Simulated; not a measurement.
# I_O (+1) in a 80-atom cell of Ga2O3 (R-3c), part 2 of 2

Aim: the structure, spin and electronic states of I_O in Ga2O3 (R-3c) with charge +1. The model is a cell of 80 host atoms with 1 O taken out and 1 I put in.

Plane-wave PAW DFT, PBEsol; relaxation and single points of a defect supercell at fixed charge in a uniform background.

So far: Starting point; Geometry, PBEsol.

**3. Single point on the relaxed structure**

Level of this step: plane-wave PAW DFT, PBEsol; single point of a charged defect supercell on the structure relaxed with PBEsol.

The relaxed structure is kept and the sampling changed to a 2×2×2 shifted mesh. This run also reports how far each state near the gap is spread.

The sampling is now a 2×2×2 shifted mesh.

Contents of qp1.point/input.yaml:

```yaml
crystal:
  checkpoint: "../qp1.relax.run"
  host: checkpoint
total_charge: 1
basis:
  ecutwfc: 420
  xc_grid: 2
hamiltonian:
  xc: pbesol
kpoints:
  mp_grid: { grid: [2, 2, 2], shift: [0.5, 0.5, 0.5] }
scf:
  occupations: { method: fermi_dirac, width: 0.01 }
  max_iter: 60
output:
  forces: true
  eigenvalues: true
  charged_corrections:
    epsilon: [4.48, 4.48, 4.35]
    static_epsilon: [13.06, 13.06, 18.86]
    defect_position: [0.625, 0.276402, 0.473598]
  eigenstates: { localisation: true }
  populations: true
  band_densities: [{ bands: [v1, v1] }, { bands: [c1, c1] }]
  write_density: true
  write_potential: true
  volumetric_format: npy
checkpoint:
  read: "../qp1.relax.run"
  write: "../qp1.point.run"
  compress: false
  write_wavefunctions: false
  write_every: 100000
```

Command:

```
$ dft run input.yaml --threads 8 --pin off --max-ram 22609MiB --backend cpu --events-out ev --progress --plain --runs-dir out
```

Numbers of over 12 decimals in the logs are rounded to 6 here.

The log of the run:

```text
[...]
crystal.checkpoint: the structure is that of <dir>, a `relax` run, at its step 6: its result, under pbesol at a charge of 1 e; 80 atoms read, 0 with a starting moment; crystal.structure_sha256 for this input is
[...]
Crystal: 80 atoms, lattice volume = 776.554 Å³
Basis set: ecut = 420 eV, 15215 PW (Γ), exchange–correlation on 144×144×144 points (8 copies of the dense FFT grid, shifted against one another)
Bands: 437, of which v1, the nominal top of the filled ones, is band 357 counted from 1 (356 counted from 0)
Symmetry: 1 space group operations
[...]
k-points: 4 of 8 (time reversal used)
[...]
Stability of the state it starts from, as read at its close in the unpolarized treatment: not read negative (Ritz values of 1 − χ₀K, real part plus size of imaginary part, from 1.0 to 1.4, by its mixing steps under no symmetry)
[...]
iter 1 solved again at ethr=6.41e-7 eV; its pass at ethr=3.10e-3 eV (dr2=4.57e-3 eV) is discarded
[...]
SCF iter   7: F=-153610.981499 eV  HF=-153610.981499 eV  |F-HF|=1.37e-9  |Δ(HF+E_count)|=   8.32e-9  Δρ=2.00e-6  dr2=3.01e-8  ethr=1.40e-11  ⟨swp⟩=10.8  Hψ=11685  notcnv=0
SCF 1 converged in 7 iterations: F = -153610.981499 eV  dr2 = 3.01e-8
[...]
SCF converged after 7 iterations
Free energy (F): -153610.981499 eV
[...]
Internal energy: -153610.981499 eV  (E = F + TS)
E sigma→0 (E₀):  -153610.981499 eV
Fermi energy:    11.445234 eV
[...]
--- Forces (eV/Å), atoms counted from 1 ---
  atom   1  Ga    -0.00556006    -0.00755647    -0.02105015
  atom   2  Ga     0.00694033    -0.00157608     0.01192275
  [... 12 atoms left out ...]
  atom  15  O     -0.02781763     0.01811501    -0.00796592
  [... 3 atoms left out ...]
  atom  19  O      0.02811192     0.04161024     0.01483928
  [... 22 atoms left out ...]
  atom  42  Ga     0.00815581    -0.00016786     0.02388469
  [... 3 atoms left out ...]
  atom  46  O      0.04159194     0.00178578    -0.00561725
  [... 1 atom left out ...]
  atom  48  I      0.02664587    -0.05049924    -0.00081853
  [... 4 atoms left out ...]
  atom  53  Ga    -0.00839708     0.01016888    -0.01000848
  atom  54  Ga    -0.00469204     0.01156138     0.01073408
  atom  55  O     -0.00146156     0.03427189     0.00720019
  [... 24 atoms left out ...]
  atom  80  O     -0.04968614    -0.00405299    -0.01397541
  max |Σ_I F_I| component: 1.55e-5 eV/Å
[...]
F Makov-Payne    = n/a  (the rows are of the electrons' constant alone; dft place-levels tells what screens the charge)
[...]
--- Band table (eV) ---
[...]
[... further k-points left out ...]
--- Löwdin populations: 80 sites ---
  site symbol       q [e]
     0     Ga     12.1739
     1     Ga     11.9991
  [... 12 atoms left out ...]
    14      O      6.6296
  [... 3 atoms left out ...]
    18      O      6.6338
  [... 22 atoms left out ...]
    41     Ga     12.1738
  [... 3 atoms left out ...]
    45      O      6.6134
  [... 1 atom left out ...]
    47      I     16.2195
  [... 4 atoms left out ...]
    52     Ga     12.1319
    53     Ga     12.1318
    54      O      6.6298
  [... 24 atoms left out ...]
    79      O      6.6338
  spilling = 0.003114 (of n_electrons = 714.000000)
--- Band densities, each state counted as filled ---
  window                                       electrons  max residual (eV)  cut levels
  bands: [v1, v1]                               2.000000             3.2e-9           0
  bands: [c1, c1]                               2.000000             8.4e-5           0
```

The job ended after 94 s (8 threads of Arm Neoverse V2, shared host; peak memory 6.3 GiB).

Under PBEsol at a 2×2×2 shifted mesh the largest force component on this structure is 0.05 eV/Å.

States next to the filling edge at the first k-point, on the run's own zero (eigenstates.tsv). The participation number counts the atoms that a state is spread over, of 80; bands count from 0.

| spin | band | energy (eV) | occupation | participation | largest share on | share |
| --- | --- | --- | --- | --- | --- | --- |
| both | 351 | 9.288 | 2.00 | 38.4 | O37 | 0.05 |
| both | 352 | 9.316 | 2.00 | 27.8 | O55 | 0.10 |
| both | 353 | 9.327 | 2.00 | 24.2 | O19 | 0.10 |
| both | 354 | 9.768 | 2.00 | 13.0 | I48 | 0.22 |
| both | 355 | 10.102 | 2.00 | 10.0 | I48 | 0.26 |
| both | 356 | 10.159 | 2.00 | 9.2 | I48 | 0.28 |
| both | 357 | 12.707 | 0.00 | 78.5 | Ga12 | 0.02 |
| both | 358 | 14.479 | 0.00 | 76.4 | Ga42 | 0.02 |
| both | 359 | 14.739 | 0.00 | 15.8 | Ga53 | 0.13 |
| both | 360 | 15.135 | 0.00 | 20.8 | Ga42 | 0.11 |
| both | 361 | 15.469 | 0.00 | 54.5 | Ga54 | 0.05 |

Under PBEsol at the first k-point of a 2×2×2 shifted mesh, the highest filled state is spread over 9 of 80 atoms, and the lowest empty one, 2.55 eV above it, is spread over 79 of 80 atoms.

Löwdin populations of the atoms near the centre, and their excess over far atoms of the same element, which can also hold differences between inequivalent host sites (the log counts sites from 0):

| atom | distance from the centre (Å) | electrons | excess |
| --- | --- | --- | --- |
| I48 | 0.19 | 16.219 | - |
| Ga53 | 2.35 | 12.132 | 0.134 |
| Ga54 | 2.35 | 12.132 | 0.134 |
| Ga1 | 2.47 | 12.174 | 0.176 |
| Ga42 | 2.47 | 12.174 | 0.176 |
| O80 | 2.67 | 6.634 | 0.022 |
| O19 | 2.67 | 6.634 | 0.022 |
| O15 | 2.84 | 6.630 | 0.018 |

Smooth density of the highest filled band in the ac plane at fractional y = 0.276, through the centre, with atoms of Ga and O and I within 0.45 Å of it.

Ten steps, logarithmic in the rise over the least value, from '0' (0.00 Å⁻³) to '9' (0.14 Å⁻³), each cell a mean:
```
000111000002210003552100000000
000001000000000001453000000000
000000000000000110122100000000
000000000000000111000000000000
000000000000000000000000000000
000000000000001233100000000000
000000000000000123310000000000
000000000000000111100000000000
000001100110001355542000000000
000101221232001367876301112210
012331234365313457999633535531
145674135567624775799862575652
137887413445633799888974265443
114654421221221589994675223212
001231110110011268998544311100
000000000110001214788742210000
000000000010000233246653101100
000000000000000034312332100100
000000000000001111210011000000
000000000000000111000000000000
000000000000000000000000000000
000000000000000000000000000000
000000000122100012320000000000
001100000034300003552000000000
```
Columns run along a (10.7 Å), rows up along c (10.7 Å). Atoms in or near the plane, at fractional coordinates: Ga at (0.32, 0.32), O at (0.13, 0.48), Ga at (0.33, 0.82), O at (0.13, 0.97), O at (0.87, 0.03), I at (0.63, 0.46), Ga at (0.82, 0.83), O at (0.89, 0.53), O at (0.63, 0.98).

Smooth density of the lowest empty band in the ac plane at fractional y = 0.276, through the centre, with atoms of Ga and O and I within 0.45 Å of it.

Ten even steps from '0' (-0.44 × 1e-2 Å⁻³) to '9' (3.49 × 1e-2 Å⁻³), each cell a mean:
```
112894111112211112694111112111
111254112211111111244112211111
111111112222111111111112222111
111111112212211111111112212211
111111112222321111111112222211
111111111222221111111111222211
111111111111111111111111111111
111111111111111111112211111111
111121111111111111112211111111
111111111111111111111111111111
111111111111111122211111122111
114531111232111122121111134211
113893111122111112002111112211
111254112111111111101211111111
111111112222111111122211222211
111111112112211111111111223221
111111112212221111111111222222
111111111222221111111111122222
211111111111111111111111111222
221111111111111111222111111112
111222211111111111222211111111
111122211111111111122211111111
112111111121111111111111231111
115741111133111114641111243111
```
Columns run along a (10.7 Å), rows up along c (10.7 Å). Atoms in or near the plane, at fractional coordinates: Ga at (0.32, 0.32), O at (0.13, 0.48), Ga at (0.33, 0.82), O at (0.13, 0.97), O at (0.87, 0.03), I at (0.63, 0.46), Ga at (0.82, 0.83), O at (0.89, 0.53), O at (0.63, 0.98).

Electrostatic potential energy in the ac plane at fractional y = 0.276, through the centre, with atoms of Ga and O and I within 0.45 Å of it. With pseudopotentials it is smooth inside the atoms' cores, unlike the true potential.

Values in eV, 13 rows by 16 columns, each cell a mean:
```
 11  -6 -22   1   6   3  -1  11  11  -6 -21   1   4   2   2  11
 13  14  10   8  -7 -10   2  13  14  14  10   8  -8 -10   1  13
 12  13  15  14   4  -9  -9   8  12  12  14  14   5  -8  -8   8
 10   6   9  14  15  10   5  10  12   8   7  12  14  11   7  10
 13   5  -2   8  15  15  15  13  12   9   2   6  13  15  15  14
 12   5   7   9   9   3  14  12   2  -3   2   9  11   1   9  13
  9 -18 -17   9   9 -12   0  12  -1   4   5   0  12  -3 -11  10
 13   8  -8   1  -4  -1   9  14  11  -1   5  -6   5   8   9  12
 13  15  15  12  -5 -11  -5  11  14  13   6   2   6  -7  -8   5
  8   9  13  15  10  -2  -4   8  11  11  13  14  13   4  -9  -7
  9   7   5  11  15  14  12  13  11   3   1  11  15  14  10   6
 13  11   4   6  13  14  14  14  14   9   0   5  12  12  14  13
 10 -11  -1  10  11  -9   1  11  10 -11  -2  10   9 -16  -1  11
```
Columns run along a (10.7 Å; values clipped at the 3rd and 97th percentile), rows up along c (10.7 Å). Atoms in or near the plane, at fractional coordinates: Ga at (0.32, 0.32), O at (0.13, 0.48), Ga at (0.33, 0.82), O at (0.13, 0.97), O at (0.87, 0.03), I at (0.63, 0.46), Ga at (0.82, 0.83), O at (0.89, 0.53), O at (0.63, 0.98).

**4. One more run at this charge**

The first relaxation is repeated from another random start, with a change in its input.

Contents of qp1.try0/input.yaml:

```yaml
crystal:
  lattice:
    - [2.50024695, 1.44351827, 4.48255119]
    - [-2.50024695, 1.44351827, 4.48255119]
    - [0.0, -2.88703649, 4.48255121]
  atoms:
    - { symbol: Ga, position: [0.85571286, 0.85571286, 0.85571286] }
    - { symbol: Ga, position: [0.64428714, 0.64428714, 0.64428714] }
    - { symbol: Ga, position: [0.14428714, 0.14428714, 0.14428714] }
    - { symbol: Ga, position: [0.35571286, 0.35571286, 0.35571286] }
    - { symbol: O, position: [0.75, 0.44719662, 0.05280338] }
    - { symbol: O, position: [0.44719662, 0.05280338, 0.75] }
    - { symbol: O, position: [0.05280338, 0.75, 0.44719662] }
    - { symbol: O, position: [0.25, 0.55280338, 0.94719662] }
    - { symbol: O, position: [0.94719662, 0.25, 0.55280338] }
    - { symbol: O, position: [0.55280338, 0.94719662, 0.25] }
  supercell: [2, 2, 2]
  defects: [{ substitution: { at: 47, symbol: I } }]
total_charge: 1
basis:
  ecutwfc: 420
  xc_grid: 2
hamiltonian:
  xc: pbesol
kpoints:
  mp_grid: { grid: [1, 1, 1], shift: [0.25, 0.25, 0.25] }
scf:
  occupations: { method: fixed }
  max_iter: 60
output:
  forces: true
  charged_corrections:
    epsilon: [4.48, 4.48, 4.35]
    static_epsilon: [13.06, 13.06, 18.86]
    defect_position: [0.625, 0.276402, 0.473598]
relax:
  f_tol: 0.05
  max_steps: 40
  random_displacement: { amplitude: 0.05, seed: 9812 }
```

The log of the run:

```text
[...]
Crystal: 80 atoms, lattice volume = 776.554 Å³
Basis set: ecut = 420 eV, 15215 PW (Γ), exchange–correlation on 144×144×144 points (8 copies of the dense FFT grid, shifted against one another)
Bands: 437, of which v1, the nominal top of the filled ones, is band 357 counted from 1 (356 counted from 0)
Symmetry: 1 space group operations
k-points: 1
[...]
SCF iter   1: F=—  HF=-153596.737073 eV  |F-HF|=—  |Δ(HF+E_count)|=         —  Δρ=1.53e-2  dr2=1.81e0  ethr=1.77e-3  ⟨swp⟩=6.0  Hψ=1503  notcnv=0  defer=77
[...]
SCF iter   6: F=-153596.152898 eV  HF=-153596.152913 eV  |F-HF|=1.54e-5  |Δ(HF+E_count)|=   6.38e-5  Δρ=7.05e-5  dr2=4.21e-5  ethr=8.75e-9  ⟨swp⟩=3.0  Hψ=1580  notcnv=0
SCF 1 converged in 6 iterations: F = -153596.152898 eV  dr2 = 4.21e-5
[...]
relax step   1: F+E_penalty+E_count = -153596.15289780 eV  Δ(F+E_penalty+E_count) = +0.000e0 eV  max|allowed force component| = 1.999e1 eV/Å  Δτ_max = 0.0000 Å  (6 SCF iters, dr2 threshold 6.25e-5 eV, accepted)
[...]
relax step   2: F+E_penalty+E_count = -153604.31070468 eV  Δ(F+E_penalty+E_count) = -8.158e0 eV  max|allowed force component| = 8.388e0 eV/Å  Δτ_max = 0.1949 Å  (6 SCF iters, dr2 threshold 1.00e-4 eV, accepted)
[...]
relax step   5: F+E_penalty+E_count = -153610.34773024 eV  Δ(F+E_penalty+E_count) = -1.998e-2 eV  max|allowed force component| = 8.613e-2 eV/Å  Δτ_max = 0.0426 Å  (6 SCF iters, dr2 threshold 2.68e-6 eV, accepted)
[...]
atom   1  Ga     0.01010179    -0.00231333    -0.00096245
  atom   2  Ga    -0.00377534    -0.00383334    -0.00269889
  [... 12 atoms left out ...]
  atom  15  O     -0.00267401    -0.00086088    -0.00059498
  [... 3 atoms left out ...]
  atom  19  O     -0.00126879    -0.00036175    -0.00363940
  [... 22 atoms left out ...]
  atom  42  Ga    -0.00336146    -0.00708911    -0.00181360
  [... 4 atoms left out ...]
  atom  47  O      0.00045178    -0.00177982    -0.00182676
  atom  48  I      0.00143665     0.00136183     0.00032511
  [... 4 atoms left out ...]
  atom  53  Ga    -0.00262897     0.00340212    -0.00140100
  atom  54  Ga    -0.00066406     0.00517386     0.00383671
  atom  55  O      0.00310010     0.00096682     0.00090322
  [... 24 atoms left out ...]
  atom  80  O      0.00010688     0.00173468     0.00301743
  max |Σ_I F_I| component: 2.81e-5 eV/Å
[...]
--- Band table (eV) ---
[...]
--- Relaxed structure (6 steps of the walk, 6 accepted, 0 SCFs on fresh bases) ---
  F+E_penalty+E_count = -153610.34940093 eV   max|allowed force component| = 1.057e-2 eV/Å
  atoms:
    - { symbol: Ga, position: [0.373621, 0.477672, 0.414279] }
    - { symbol: Ga, position: [0.320254, 0.317212, 0.320310] }
    [... 12 atoms left out ...]
    - { symbol: O, position: [0.364851, 0.221575, 0.527139] }
    [... 3 atoms left out ...]
    - { symbol: O, position: [0.471194, 0.120344, 0.780142] }
    [... 22 atoms left out ...]
    - { symbol: Ga, position: [0.876651, 0.335723, 0.272881] }
    [... 4 atoms left out ...]
    - { symbol: O, position: [0.516055, 0.383419, 0.216597] }
    - { symbol: I, position: [0.625106, 0.295685, 0.454246] }
    [... 4 atoms left out ...]
    - { symbol: Ga, position: [0.553948, 0.053810, 0.581411] }
    - { symbol: Ga, position: [0.696370, 0.168515, 0.696108] }
    - { symbol: O, position: [0.885526, 0.222943, 0.528276] }
    [... 24 atoms left out ...]
    - { symbol: O, position: [0.779278, 0.969880, 0.629617] }
[key lines of the parts left out:]
SCF converged after 7 iterations
Free energy (F): -153610.349401 eV
Fermi energy:    10.162240 eV
```

Elapsed: 1.9 min, on 8 threads; peak memory 2.2 GiB.

What was changed: loose forces. The energy stays within 0.1 meV, so this change doesn't matter here.

From the caveats of place-levels on the PBEsol run of this state at a 2×2×2 shifted mesh, each cut to its opening words:

- charge +1: it parts from the run at its places by a charge that spreads by about 4 Å along one vector (1.4 Å or more is wide), by its potential at epsilon [4.48, 4.48, [...]

**5. Summary of results**

```
charge                                                                 : +1
total moment                                                           : none, the run has no spin polarisation
energy gained in the first finished relaxation of this state as set up : 13.95 eV, from the randomly displaced start
largest displacement from the ideal sites                              : 0.55 Å
neighbours of I48                                                      : Ga 2.38, Ga 2.38, Ga 2.49, Ga 2.49, O 2.83, O 2.83, O 2.84, O 2.84, O 2.88, O 2.88 Å
move of I48 off its site                                               : 0.19 Å
highest filled state at the first k-point                              : spread over 9 of 80 atoms
lowest empty state at the first k-point                                : 2.55 eV above it, spread over 79 of 80 atoms
```

**Reading.** At charge +1 the cell relaxes by 13.95 eV from its start (a figure that depends in part on that start) in its first finished relaxation; after the last one (PBEsol) atoms stand up to 0.55 Å from the ideal sites; at the first k-point the highest filled state is spread over 9 of 80 atoms and the lowest empty one lies 2.55 eV above it. place-levels (PBEsol) holds charge +1 at 0 μB, and puts (+1/0) at 2.71 eV (with band filling) above the valence top, with a gap of 2.70 eV. The energy fell by 13.949 eV from the randomly displaced start; against the sites as typed, Ga42 ends farthest off, by 0.55 Å, once the mean shift is taken out. Against a neutral run at the same places, place-levels reads the difference in charge as wide (3.98 Å where it is widest against the cell, wide from 1.43 Å); the carrier so read can be that of either run. Limits: PBEsol makes the gap too small and tends to spread out bound carriers; spin–orbit coupling, which can matter with heavy atoms, is left out.

[Logs are printed without paths, hosts, clocks, repeated set-up lines and the standing remarks that a program may print on its own settings, such as how far it seeks lower states.]

[Hosts, paths, dates, database ids (printed as entryN), source tags and the programs' standing remarks are cut or masked in the printed files.]

[A defect's name tells the site on which it was built; relaxed atoms can leave that site.]

[For some hosts the program warned that the k-mesh of the response run may be too coarse for force constants and the static dielectric constant; such warnings are not shown here.]
